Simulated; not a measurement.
# VO: exchange against the Hubbard U, a fit and a prediction

One exchange coupling of VO was computed for several values of U. Fit a simple law to all rows but one, and predict the row left out.

Program: an electronic-structure code. Level of theory: PBEsol with U = 3.2 eV on V d; plane-wave spin-polarised DFT, collinear, PAW, exchange couplings from one run's states; PAW set soft_1. Results are calculated unless marked as measured.

In doubt: warnings of the run leave room for a lower electronic state (in some of the runs), so energies may not be the lowest and differences between runs may mislead.

## 1. The structure

Symmetry: R-3m, No. 166, trigonal system. The conventional cell has a = 3.197 Å, b = 3.197 Å, c = 7.181 Å, α = 90.00°, β = 90.00°, γ = 120.00°. Nearest to V lie 6 O at 2.20 Å. O has 6 V at 2.20 Å nearest. Farther neighbours and most contacts between anions are not listed.

## 2. The reference run

input.yaml

```yaml
crystal:
  lattice:
    - [1.5985415474, 0.9229183927, 4.7872648689]
    - [-1.5985415474, 0.9229183927, 4.7872648689]
    - [0.0, -1.8458367853, 4.7872648689]
  atoms:
    - { symbol: V, position: [0.5, 0.5, 0.5], spin: 2.2 }
    - { symbol: V, position: [0.0, 0.0, 0.0], spin: -2.2 }
    - { symbol: O, position: [0.25000333, 0.25000333, 0.25000333] }
    - { symbol: O, position: [0.74999667, 0.74999667, 0.74999667] }
magnetization:
  spin_polarized: true
kpoints:
  mp_grid: { grid: [10, 10, 10] }
  band_path:
    path:
      - [0.0, 0.0, 0.0]
      - [0.5, 0.5, 0.5]
      - [0.8085556653, 0.1914443347, 0.5]
      - [0.5, -0.1914443347, 0.1914443347]
      - [0.5, 0.0, 0.0]
      - [0.0, 0.0, 0.0]
      - [0.3457221673, -0.3457221673, 0.0]
    npoints: 11
hamiltonian:
  xc: pbesol
  hubbard:
    sites: [{ species: V, l: d, u_eff: 3.2, starting_ns: occupation_matrices }]
    projectors: ortho-atomic
  pseudopotentials: { kind: paw, paw: { folder: soft_1 }, xc_functional: pbe }
scf:
  occupations: { method: fermi_dirac, width: 0.05 }
  lower_state_search: "off"
output:
  write_bands: true
  eigenstates:
    nscf_kmesh: { grid: [10, 10, 10] }
    top_band: c38
    exchange_couplings: { magnetic: [{ species: V }] }
checkpoint:
  read: ground.run
```

Command:

```bash
$ dft run input.yaml --threads 4 --pin off --max-ram 8192MiB --backend cpu --events-out ev --progress --plain --runs-dir out
```

Numbers of over 12 decimals in the logs are rounded to 6 here.

The program printed:

```text
[...]
k-point 1 ↑: bands = [... 15 lower, 10.5805, 12.2396, 12.3425, 12.8905, 15.8355, 16.3535, 16.6530, 17.7491, ... 3 higher]
  k-point 2 ↑: bands = [... 15 lower, 10.0971, 12.2657, 12.6807, 13.0652, 16.3837, 16.5909, 17.2190, 17.7629, ... 3 higher]
  k-point 115 ↓: bands = [... 15 lower, 9.4655, 12.3477, 12.3477, 12.5137, 16.9215, 17.1569, 17.1569, 17.7871, ... 3 higher]
Occupation matrices written to <dir>
[key lines of the parts left out:]
SCF converged after 12 iterations
Magnetization: 0.0000 μB (19.0000 up, 19.0000 down)
Free energy (F): -6890.804762 eV
Fermi energy:    14.507929 eV
```

Run time: 5.9 min. Hardware: 4 threads of Arm Neoverse V1, shared host; peak memory 1.3 GiB.

The state is antiferromagnetic, the couplings are taken by the formula for constrained moments, and E = −Σ J_ij e_i·e_j over ordered pairs of unit vectors. The series follows the V–V pairs at 3.02 Å that are the strongest in this run. The other runs read the same saved state with another U_eff and converge it again.

## 3. The series

| U (eV) | J (meV) | mean-field temperature (K) | largest moment (μB) | cheapest rotation on the mesh | gap |
| --- | --- | --- | --- | --- | --- |
| 0 | -27.19 | 870 | 1.99 | negative | open |
| 1.6 | ? | ? | ? | ? | ? |
| 2.4 | -21.13 | 715 | 2.21 | not negative | open |
| 3.2 | -18.91 | 656 | 2.24 | not negative | open |
| 4 | -16.96 | 600 | 2.27 | not negative | open |
| 4.8 | -15.26 | 549 | 2.28 | not negative | open |

The cheapest rotation is the lowest energy of a small turn of the moments; a negative one marks a state that is not the lowest by its couplings. Wanted: J at U = 1.6 eV.

## 4. The fit

As a first guess: antiferromagnetic exchange by virtual hops, direct or through an anion, goes as t²/(U + Δ) in its simplest form, with a hopping t and an offset Δ that U does not change. Then 1/|J| is a straight line in U: 1/|J| = a + b U.

| x = U | y = 1/\|J\| | x − x̄ | y − ȳ | fit |
| --- | --- | --- | --- | --- |
| 0 | 0.03678 | -2.88 | -0.0155 | 0.03528 |
| 2.4 | 0.04733 | -0.48 | -0.00497 | 0.04946 |
| 3.2 | 0.05288 | 0.320 | 5.9e-4 | 0.05419 |
| 4 | 0.05896 | 1.12 | 0.00667 | 0.05891 |
| 4.8 | 0.06553 | 1.92 | 0.0132 | 0.06364 |

With x̄ = 2.88 and ȳ = 0.05230, least squares gives b = Σ(x − x̄)(y − ȳ)/Σ(x − x̄)² = 0.005907 and a = ȳ − b x̄ = 0.03528. At x = 1.6 the line gives y = 0.04474, so J = -22.4 meV.

## 5. Outcome

* J predicted by the fit: -22.4 meV
* J of the withheld run: -23.5 meV
* mean-field temperature of the withheld run: 771 K
* largest moment of the withheld run: 2.17 μB
* its cheapest rotation and gap: not negative, open

In words: The fit predicts -22.4 meV, and the withheld run gave -23.5 meV: a miss of 5.0 %. The line holds the rows used within 5 % of J. No offset Δ is read from this fit. A straight line in J itself holds these rows as well or better (within 2 %), so the series does not single out the hopping form. In 1 of the 6 runs the program gave no Tyablikov temperature (state not lowest). Where the cheapest rotation is negative the state is not the lowest by its own couplings, or nearly so, and the mean-field temperature can be that of another order; the fit is made on J alone.

Caveats: Temperatures are mean-field values for classical spins, which lie above the model's own transition. Against total energies, these couplings put the other orders at 36 meV («antiferro q=(0,1/2,1/2) +−+−», self-consistent 53), 94 meV («antiferro q=(0,1/2,1/2) +−−+», self-consistent 101), 132 meV («antiferro q=(1/2,1/2,1/2) +−+−», self-consistent 137) and 250 meV («ferro ++», self-consistent 292) a magnetic atom above «antiferro +−» (free energies at a smearing of 0.05 eV; pairs out to 9.8 Å, the last 1 Å of which moves the sums by up to 0.52 meV; q in fractions of the reciprocal vectors of the smallest cell). The cell is a computed entry of a database, at its computed volume; whether it is the phase that this substance takes at low temperature was not checked, so the results belong to this structure alone. The program's own search for lower states was off in the run that this rests on.

[Logs and program files are shortened in this print: banners, set-up blocks, solver, clock and traceback lines can be left out without a mark of their own.]

[Logs are printed without paths, hosts, clocks, repeated set-up lines and the standing remarks that a program may print on its own settings, such as how far it seeks lower states.]

[Hosts, paths, dates, database ids (printed as entryN), source tags and the programs' standing remarks are cut or masked in the printed files.]

[Where a cell is said to come from a database of computed structures, the database is the Materials Project.]
